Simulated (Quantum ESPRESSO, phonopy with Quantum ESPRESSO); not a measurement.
# Phonon transport in AlAs (F-43m) with pw.x and phono3py, part 5 of 5

Aim: the lattice thermal conductivity of AlAs, from forces on displaced supercells.

What experiment has found for this phase:
- thermal conductivity 98 W/m/K near room temperature (given in “Combining the AFLOW GIBBS and Elastic Libraries to efficiently and robustly screen thermo-mechanical properties of solids”, 2017, arXiv:1611.05714)

Quantum ESPRESSO 7.5; DFT PBE, scalar-relativistic, plane waves, GBRV ultrasoft pseudopotentials.

So far, mean eps_inf: step 5 (zone-centre response) 10.1.

## 6. A displaced supercell

One atom (for the harmonic constants) or a pair of atoms (for the cubic ones) is moved by a few hundredths of an ångström; the forces on all atoms give a column of force constants. The threshold is tight because the forces are small.

System of this step: AlAs. The cell holds 54 atoms: 27 Al and 27 As. Cell: a = 12.164 Å, b = 12.164 Å, c = 12.164 Å, α = 60.0°, β = 60.0°, γ = 60.0°. It derives from AlAs, repeated 3×3×3.

Contents of disp-00001.in:

```
 &control
    calculation='scf',
    prefix='x',
    outdir='./tmp',
    pseudo_dir='./pseudo',
    tprnfor=.true.,
    disk_io='none',
 /
 &system
    ibrav=0,
    nat=54,
    ntyp=2,
    ecutwfc=40.0,
    ecutrho=240.0,
    occupations='fixed',
    nbnd=110,
 /
 &electrons
    conv_thr=1.0d-11,
    mixing_beta=0.7,
    electron_maxstep=100,
 /
ATOMIC_SPECIES
 Al     26.9815  Al.upf
 As     74.9216  As.upf
CELL_PARAMETERS angstrom
     0.000000000    8.601000000    8.601000000
     8.601000000    0.000000000    8.601000000
     8.601000000    8.601000000    0.000000000
ATOMIC_POSITIONS crystal
 Al     0.001644243   0.000000000   0.000000000
 Al     0.333333333   0.000000000   0.000000000
 Al     0.666666667   0.000000000   0.000000000
 Al     0.000000000   0.333333333   0.000000000
 Al     0.333333333   0.333333333   0.000000000
 Al     0.666666667   0.333333333   0.000000000
 Al     0.000000000   0.666666667   0.000000000
 Al     0.333333333   0.666666667   0.000000000
 Al     0.666666667   0.666666667   0.000000000
 Al     0.000000000   0.000000000   0.333333333
 Al     0.333333333   0.000000000   0.333333333
 Al     0.666666667   0.000000000   0.333333333
 Al     0.000000000   0.333333333   0.333333333
 Al     0.333333333   0.333333333   0.333333333
 Al     0.666666667   0.333333333   0.333333333
 Al     0.000000000   0.666666667   0.333333333
 Al     0.333333333   0.666666667   0.333333333
 Al     0.666666667   0.666666667   0.333333333
 Al     0.000000000   0.000000000   0.666666667
 Al     0.333333333   0.000000000   0.666666667
 Al     0.666666667   0.000000000   0.666666667
 Al     0.000000000   0.333333333   0.666666667
 Al     0.333333333   0.333333333   0.666666667
 Al     0.666666667   0.333333333   0.666666667
 Al     0.000000000   0.666666667   0.666666667
 Al     0.333333333   0.666666667   0.666666667
 Al     0.666666667   0.666666667   0.666666667
 As     0.083333333   0.083333333   0.083333333
 As     0.416666667   0.083333333   0.083333333
 As     0.750000000   0.083333333   0.083333333
 As     0.083333333   0.416666667   0.083333333
 As     0.416666667   0.416666667   0.083333333
 As     0.750000000   0.416666667   0.083333333
 As     0.083333333   0.750000000   0.083333333
 As     0.416666667   0.750000000   0.083333333
 As     0.750000000   0.750000000   0.083333333
 As     0.083333333   0.083333333   0.416666667
 As     0.416666667   0.083333333   0.416666667
 As     0.750000000   0.083333333   0.416666667
 As     0.083333333   0.416666667   0.416666667
 As     0.416666667   0.416666667   0.416666667
 As     0.750000000   0.416666667   0.416666667
 As     0.083333333   0.750000000   0.416666667
 As     0.416666667   0.750000000   0.416666667
 As     0.750000000   0.750000000   0.416666667
 As     0.083333333   0.083333333   0.750000000
 As     0.416666667   0.083333333   0.750000000
 As     0.750000000   0.083333333   0.750000000
 As     0.083333333   0.416666667   0.750000000
 As     0.416666667   0.416666667   0.750000000
 As     0.750000000   0.416666667   0.750000000
 As     0.083333333   0.750000000   0.750000000
 As     0.416666667   0.750000000   0.750000000
 As     0.750000000   0.750000000   0.750000000
K_POINTS automatic
 2 2 2 0 0 0
```

Launch:

```
> OMP_NUM_THREADS=1 mpirun -n 4 pw.x -nk 4 -in disp-00001.in > disp-00001.out
```

Log:

```text
[banner, memory and clock lines left out]
Program PWSCF v.7.5

     Message from routine setup:
     using ibrav=0 with symmetry is DISCOURAGED, use correct ibrav instead

     G-vector sticks info

     bravais-lattice index     =            0
     lattice parameter (alat)  =      22.9860  a.u.
     unit-cell volume          =    8587.6323 (a.u.)^3
     number of atoms/cell      =           54
     number of atomic types    =            2
     number of electrons       =       216.00
     number of Kohn-Sham states=          110
     kinetic-energy cutoff     =      40.0000  Ry
     charge density cutoff     =     240.0000  Ry
     scf convergence threshold =      1.0E-11
     mixing beta               =       0.7000
     number of iterations used =            8  plain     mixing
     Exchange-correlation= SLA  PW   PBE  PBE
                           (   1   4   3   4   0   0   0)

     celldm(1)=  22.985969  celldm(2)=   0.000000  celldm(3)=   0.000000
     celldm(4)=   0.000000  celldm(5)=   0.000000  celldm(6)=   0.000000

     crystal axes: (cart. coord. in units of alat)
               a(1) = (   0.000000   0.707107   0.707107 )
               a(2) = (   0.707107   0.000000   0.707107 )
               a(3) = (   0.707107   0.707107   0.000000 )

     reciprocal axes: (cart. coord. in units 2 pi/alat)
               b(1) = ( -0.707107  0.707107  0.707107 )
               b(2) = (  0.707107 -0.707107  0.707107 )
               b(3) = (  0.707107  0.707107 -0.707107 )

     PseudoPot. # 1 for Al read from file:
     ./pseudo/Al.upf
     Pseudo is Ultrasoft + core correction, Zval =  3.0
     Using radial grid of  893 points,  3 beta functions with:
                l(1) =   0
                l(2) =   1
                l(3) =   2
     Q(r) pseudized with  8 coefficients,  rinner =    0.900   0.900   0.900
                                                       0.900   0.900

     PseudoPot. # 2 for As read from file:
     ./pseudo/As.upf
     Pseudo is Ultrasoft + core correction, Zval =  5.0
     Using radial grid of  875 points,  6 beta functions with:
                l(1) =   0
                l(2) =   0
                l(3) =   1
                l(4) =   1
                l(5) =   2
                l(6) =   2
     Q(r) pseudized with  8 coefficients,  rinner =    1.300   1.300   1.300
                                                       1.300   1.300

     atomic species   valence    mass     pseudopotential
     Al                3.00    26.98150     Al( 1.00)
     As                5.00    74.92160     As( 1.00)

      2 Sym. Ops. (no inversion) found

   Cartesian axes

     site n.     atom                  positions (alat units)
         1        Al     tau(   1) = (   0.0000000   0.0011627   0.0011627  )
         2        Al     tau(   2) = (   0.0000000   0.2357023   0.2357023  )
         3        Al     tau(   3) = (   0.0000000   0.4714045   0.4714045  )
         4        Al     tau(   4) = (   0.2357023   0.0000000   0.2357023  )
         5        Al     tau(   5) = (   0.2357023   0.2357023   0.4714045  )
         6        Al     tau(   6) = (   0.2357023   0.4714045   0.7071068  )
         7        Al     tau(   7) = (   0.4714045   0.0000000   0.4714045  )
         8        Al     tau(   8) = (   0.4714045   0.2357023   0.7071068  )
         9        Al     tau(   9) = (   0.4714045   0.4714045   0.9428090  )
        10        Al     tau(  10) = (   0.2357023   0.2357023   0.0000000  )
[...]
23        Al     tau(  23) = (   0.7071068   0.7071068   0.4714045  )
        24        Al     tau(  24) = (   0.7071068   0.9428090   0.7071068  )
        25        Al     tau(  25) = (   0.9428090   0.4714045   0.4714045  )
        26        Al     tau(  26) = (   0.9428090   0.7071068   0.7071068  )
        27        Al     tau(  27) = (   0.9428090   0.9428090   0.9428090  )
        28        As     tau(  28) = (   0.1178511   0.1178511   0.1178511  )
        29        As     tau(  29) = (   0.1178511   0.3535534   0.3535534  )
        30        As     tau(  30) = (   0.1178511   0.5892557   0.5892557  )
        31        As     tau(  31) = (   0.3535534   0.1178511   0.3535534  )
        32        As     tau(  32) = (   0.3535534   0.3535534   0.5892557  )
        33        As     tau(  33) = (   0.3535534   0.5892557   0.8249579  )
        34        As     tau(  34) = (   0.5892557   0.1178511   0.5892557  )
        35        As     tau(  35) = (   0.5892557   0.3535534   0.8249579  )
        36        As     tau(  36) = (   0.5892557   0.5892557   1.0606602  )
        37        As     tau(  37) = (   0.3535534   0.3535534   0.1178511  )
[...]
50        As     tau(  50) = (   0.8249579   0.8249579   0.5892557  )
        51        As     tau(  51) = (   0.8249579   1.0606602   0.8249579  )
        52        As     tau(  52) = (   1.0606602   0.5892557   0.5892557  )
        53        As     tau(  53) = (   1.0606602   0.8249579   0.8249579  )
        54        As     tau(  54) = (   1.0606602   1.0606602   1.0606602  )

     number of k points=     6
                       cart. coord. in units 2pi/alat
        k(    1) = (   0.0000000   0.0000000   0.0000000), wk =   0.2500000
[...]
iteration #  6     ecut=    40.00 Ry     beta= 0.70
     Davidson diagonalization with overlap
     ethr =  7.02E-07,  avg # of iterations =  4.2

     total energy              =   -1270.36409278 Ry
     estimated scf accuracy    <       0.00009653 Ry

     iteration #  7     ecut=    40.00 Ry     beta= 0.70
     Davidson diagonalization with overlap
     ethr =  4.47E-08,  avg # of iterations =  6.0

     total energy              =   -1270.36418512 Ry
     estimated scf accuracy    <       0.00007496 Ry

     iteration #  8     ecut=    40.00 Ry     beta= 0.70
     Davidson diagonalization with overlap
     ethr =  3.47E-08,  avg # of iterations =  4.2

     total energy              =   -1270.36418683 Ry
     estimated scf accuracy    <       0.00004149 Ry

     iteration #  9     ecut=    40.00 Ry     beta= 0.70
     Davidson diagonalization with overlap
     ethr =  1.92E-08,  avg # of iterations =  2.0

     total energy              =   -1270.36418028 Ry
     estimated scf accuracy    <       0.00002467 Ry

     iteration # 10     ecut=    40.00 Ry     beta= 0.70
[...]
total energy              =   -1270.36418168 Ry
     estimated scf accuracy    <       0.00000290 Ry

[...]
total energy              =   -1270.36418368 Ry
[...]
iteration # 15     ecut=    40.00 Ry     beta= 0.70
     Davidson diagonalization with overlap
     ethr =  4.80E-12,  avg # of iterations =  4.3

     total energy              =   -1270.36418368 Ry
     estimated scf accuracy    <          6.5E-09 Ry

     iteration # 16     ecut=    40.00 Ry     beta= 0.70
     Davidson diagonalization with overlap
     ethr =  3.03E-12,  avg # of iterations =  2.0

     total energy              =   -1270.36418368 Ry
     estimated scf accuracy    <          1.1E-10 Ry

     iteration # 17     ecut=    40.00 Ry     beta= 0.70
     Davidson diagonalization with overlap
     ethr =  1.00E-13,  avg # of iterations =  5.0

     total energy              =   -1270.36418368 Ry
     estimated scf accuracy    <          8.5E-11 Ry

     iteration # 18     ecut=    40.00 Ry     beta= 0.70
     Davidson diagonalization with overlap
     ethr =  1.00E-13,  avg # of iterations =  2.0

     total energy              =   -1270.36418368 Ry
     estimated scf accuracy    <          2.7E-11 Ry

     iteration # 19     ecut=    40.00 Ry     beta= 0.70
     Davidson diagonalization with overlap
     ethr =  1.00E-13,  avg # of iterations =  1.8

     End of self-consistent calculation

          k = 0.0000 0.0000 0.0000 ( 36661 PWs)   bands (ev):

    -7.1495  -6.2601  -6.2530  -6.2518  -6.2518  -6.2518  -6.2518  -6.2506
    -6.2442  -5.9359  -5.9306  -5.9303  -5.9303  -5.9300  -5.9248  -5.4350
    -5.4247  -5.4238  -5.4235  -5.4230  -5.4228  -5.4228  -5.4226  -5.4220
    -5.4218  -5.4208  -5.4102  -0.4499  -0.4470  -0.4459  -0.4442  -0.4438
    -0.4433  -0.4433  -0.4429  -0.4425  -0.4409  -0.4397  -0.4370   0.1238
     0.1264   0.1290   0.1291   0.1291   0.1292   0.1318   0.1342   0.2869
     0.2889   0.2894   0.2894   0.2899   0.2919   1.1372   1.1390   1.1417
     1.1427   1.1430   1.1434   1.1434   1.1438   1.1442   1.1452   1.1481
     1.1496   2.7865   2.7903   2.7903   2.7919   2.7925   2.7925   2.7925
     2.7926   2.7932   2.7946   2.7947   2.7982   3.0316   3.0348   3.0353
[...]
3.8905   4.5250   4.5270   4.5291   6.2590   6.7233

          k =-0.3536-0.3536 0.3536 ( 36662 PWs)   bands (ev):

[...]
4.2671   4.2702   4.2703   4.2737   6.5048   6.6360

          k =-0.7071 0.0000 0.0000 ( 36768 PWs)   bands (ev):

[...]
4.1883   4.1897   4.1898   4.1911   6.0183   6.7993

          k = 0.3536-0.3536-0.3536 ( 36662 PWs)   bands (ev):

[...]
4.2650   4.2687   4.2722   4.2722   6.5039   6.6349

          k =-0.3536-0.3536-0.3536 ( 36662 PWs)   bands (ev):

[...]
4.2682   4.2683   4.2719   4.2758   6.5056   6.6385

          k = 0.0000-0.7071 0.0000 ( 36768 PWs)   bands (ev):

[...]
1.9365   1.9369   1.9374   1.9377   2.4210   2.4225   2.4673   2.4685
     2.4700   2.4707   2.4714   2.4721   2.4737   2.4746   2.5032   2.5039
     2.9008   2.9023   2.9049   2.9057   2.9315   2.9332   2.9349   2.9352
     2.9356   2.9360   2.9379   2.9404   3.2929   3.2973   3.2999   3.3000
     3.3004   3.3005   3.3030   3.3076   3.7668   3.7689   3.7718   3.7740
     4.1859   4.1889   4.1906   4.1937   6.0184   6.7993

     highest occupied, lowest unoccupied level (ev):     4.5291    6.0183

!    total energy              =   -1270.36418368 Ry
     estimated scf accuracy    <          1.9E-12 Ry

     The total energy is the sum of the following terms:
     one-electron contribution =     100.69168177 Ry
     hartree contribution      =      45.50424852 Ry
     xc contribution           =    -968.18378763 Ry
     ewald contribution        =    -448.37632632 Ry

     convergence has been achieved in  19 iterations

     Forces acting on atoms (cartesian axes, Ry/au):

     atom    1 type  1   force =    -0.00018173   -0.00509067   -0.00509067
     atom    2 type  1   force =    -0.00014276    0.00031653    0.00031653
     atom    3 type  1   force =     0.00014709    0.00031182    0.00031182
     atom    4 type  1   force =     0.00024018   -0.00041927    0.00022048
     atom    5 type  1   force =    -0.00000001    0.00008991    0.00008962
     atom    6 type  1   force =    -0.00024008    0.00021754   -0.00042064
     atom    7 type  1   force =     0.00009428   -0.00027437    0.00007433
     atom    8 type  1   force =    -0.00009602    0.00007367   -0.00027582
     atom    9 type  1   force =    -0.00000013    0.00008945    0.00009028
     atom   10 type  1   force =     0.00024018    0.00022048   -0.00041927
[...]
atom   50 type  2   force =    -0.00000012   -0.00001947   -0.00001945
     atom   51 type  2   force =     0.00002720   -0.00002098    0.00004574
     atom   52 type  2   force =    -0.00002330    0.00001136    0.00001136
     atom   53 type  2   force =     0.00002343    0.00001159    0.00001159
     atom   54 type  2   force =    -0.00000003   -0.00001093   -0.00001093

     Total force =     0.008836     Total SCF correction =     0.000002
     Message from routine punch:
     Nothing written, as per user request (disk_io='none')
```

Elapsed: 14 min, on 4 MPI ranks of Arm Neoverse V2, shared host.

Numbers from this step:

```
gap on the k-mesh : 1.489 eV
```

At this level the gap is 1.49 eV on the k-mesh of the self-consistent run, which can miss the band edges.

## 7. Harmonic constants from the forces

This step: DFT PBE, scalar-relativistic, plane waves, GBRV ultrasoft pseudopotentials (phonopy with Quantum ESPRESSO 4.10.0 / 7.5).

Run time: 16 min. Hardware: 8 threads; 2 h of CPU time.

This step gave:

```
point group                              : -43m
highest frequency                        : 382 cm⁻¹
Debye temperature from the second moment : 474 K
lowest frequency on the path             : 0 cm⁻¹
zero-point energy                        : 0.08512 eV/cell
Γ frequencies                            : 0, 0, 0, 346.7, 346.7, 346.7 cm⁻¹ (negative: imaginary)
```

Phonopy, LO-TO term from ph.x's tensors. Phonon branches along the path, in cm⁻¹:

| point | branch 1 | branch 2 | branch 3 | branch 4 | branch 5 | branch 6 |
| --- | --- | --- | --- | --- | --- | --- |
| Γ | 0 | 0 | 0 | 347 | 347 | 380 |
| halfway | 81 | 81 | 143 | 330 | 330 | 381 |
| X | 98 | 98 | 210 | 305 | 305 | 371 |
| halfway | 98 | 109 | 206 | 307 | 308 | 365 |
| U | 98 | 131 | 195 | 311 | 314 | 352 |
| jump to K | 98 | 131 | 195 | 311 | 314 | 352 |
| halfway | 66 | 98 | 150 | 337 | 338 | 362 |
| Γ | 0 | 0 | 0 | 347 | 347 | 380 |
| halfway | 58 | 58 | 142 | 339 | 339 | 372 |
| L | 75 | 75 | 206 | 330 | 330 | 349 |
| halfway | 92 | 119 | 195 | 318 | 334 | 338 |
| W | 117 | 123 | 190 | 308 | 333 | 334 |
| halfway | 108 | 109 | 201 | 306 | 312 | 359 |
| X | 98 | 98 | 210 | 305 | 305 | 371 |

The phonon branches as a text plot (rows in cm⁻¹):

```
    374 |**************          ************                  **
    358 |              ****     *            ****            **
    342 |*****             ********************  ********  **
    326 |     ****         *****               **************
    310 |         **********                           **********
    294 |
    279 |
    263 |
    247 |
    231 |
    215 |            **                                        **
    199 |         ***  ****                     ********   ****
    183 |                  ***                 *        ***
    167 |       **            **             **
    151 |                       *
    135 |     **          ****              *          **
    119 |    *          **    ** **        *          *  ****
    103 |          ********     *                    * **    ****
     88 |     *****        ***     **             *****
     72 |  ***                *****      **  *******
     56 |                        ****       *
     40 | ***                      ***  ****
     24 | *                          *  *
      8 |*                            **
         Γ           X  U|K            Γ         L        W     X
```

Phonopy on the run's constants, 17x17x17 mesh, Gaussian sigma 3.0 cm⁻¹. Modes against wavenumber; read off at these points; values in 1/cm⁻¹/cell:

| wavenumber (cm⁻¹) | Al | As |
| --- | --- | --- |
| -10.0 | 0 | 0 |
| 0.0 | 2.0e-5 | 5.8e-5 |
| 10.0 | 2.1e-5 | 5.2e-5 |
| 20.0 | 1.7e-4 | 4.6e-4 |
| 30.0 | 3.6e-4 | 0.00102 |
| 40.0 | 5.7e-4 | 0.00161 |
| 50.0 | 0.00117 | 0.00337 |
| 60.0 | 0.00194 | 0.00569 |
| 70.0 | 0.00382 | 0.0113 |
| 80.0 | 0.00746 | 0.0219 |
| 90.0 | 0.00999 | 0.0291 |
| 96.6 | 0.0124 | 0.0346 |
| 100.0 | 0.0117 | 0.0326 |
| 110.0 | 0.00618 | 0.0179 |
| 120.0 | 0.005 | 0.0143 |
| 130.0 | 0.00469 | 0.0135 |
| 140.0 | 8.2e-4 | 0.00315 |
| 150.0 | 6.5e-4 | 0.00347 |
| 160.0 | 7.3e-4 | 0.00454 |
| 170.0 | 8.6e-4 | 0.00651 |
| 180.0 | 0.00111 | 0.0120 |
| 190.0 | 0.00146 | 0.0392 |
| 200.0 | 4.6e-4 | 0.0166 |
| 210.0 | 2.2e-5 | 0.00187 |
| 220.0 | 0 | 0 |
| 230.0 | 0 | 0 |
| 240.0 | 0 | 0 |
| 250.0 | 0 | 0 |
| 260.0 | 0 | 0 |
| 270.0 | 0 | 0 |
| 280.0 | 0 | 0 |
| 290.0 | 0 | 0 |
| 300.0 | 9.1e-4 | 4.0e-4 |
| 310.0 | 0.0292 | 0.0112 |
| 320.0 | 0.0361 | 0.0112 |
| 330.0 | 0.0605 | 0.0186 |
| 333.2 | 0.0633 | 0.0193 |
| 340.0 | 0.0477 | 0.0110 |
| 350.0 | 0.0248 | 0.00237 |
| 360.0 | 0.0187 | 0.00172 |
| 370.0 | 0.0166 | 0.00211 |
| 380.0 | 0.00873 | 0.00209 |
| 390.0 | 4.3e-5 | 9.6e-6 |
| 400.0 | 0 | 0 |

Harmonic. Thermo, by row:

| T (K) | F_vib (meV/atom) | S (J/mol-atom/K) | C_V (J/mol-atom/K) |
| --- | --- | --- | --- |
| 0 | 42.56 | 0 | 0 |
| 50 | 42.16 | 2.69 | 5.489 |
| 100 | 39.26 | 8.574 | 11.97 |
| 150 | 33.29 | 14.38 | 16.63 |
| 200 | 24.46 | 19.59 | 19.45 |
| 250 | 13.11 | 24.12 | 21.13 |
| 300 | -0.44 | 28.07 | 22.16 |
| 350 | -15.9 | 31.54 | 22.84 |
| 400 | -33.07 | 34.63 | 23.3 |
| 450 | -51.74 | 37.39 | 23.63 |
| 500 | -71.77 | 39.89 | 23.87 |
| 550 | -93.05 | 42.18 | 24.05 |
| 600 | -115.5 | 44.27 | 24.18 |
| 650 | -138.9 | 46.22 | 24.29 |
| 700 | -163.3 | 48.02 | 24.38 |
| 750 | -188.7 | 49.7 | 24.45 |
| 800 | -214.8 | 51.28 | 24.51 |
| 850 | -241.8 | 52.77 | 24.56 |
| 900 | -269.5 | 54.18 | 24.6 |
| 950 | -297.9 | 55.51 | 24.63 |
| 1000 | -327 | 56.77 | 24.66 |

No LO-TO term. The modes at Γ (shares of kinetic energy by element, %):

| mode | frequency (cm⁻¹) | symmetry | Al % | As % |
| --- | --- | --- | --- | --- |
| 1 | 0.0 | T2 | 26 | 74 |
| 2 | 0.0 | T2 | 26 | 74 |
| 3 | 0.0 | T2 | 26 | 74 |
| 4 | 346.7 | T2 | 74 | 26 |
| 5 | 346.7 | T2 | 74 | 26 |
| 6 | 346.7 | T2 | 74 | 26 |

Displacements in mode 6 (346.7 cm⁻¹), the largest set to 1:
```
Al1  0.00  1.00 -0.15
As2  0.00 -0.36  0.06
```

No mode is imaginary beyond numerical noise along the path.

The time given is that of the 2 pw.x runs on displaced cells behind this step.

## 8. What came out

```
κ at 300 K : not obtained
```

**Reading.** The third-order batch did not finish on sound settings.

[Logs are printed without paths, hosts, clocks, repeated set-up lines and the standing remarks that a program may print on its own settings, such as how far it seeks lower states.]

[Hosts, paths, dates, database ids (printed as entryN), source tags and the programs' standing remarks are cut or masked in the printed files.]

[A step with changed settings may run another functional than the one named; its input shows which.]

[Of the runs on displaced cells, only some may be shown.]
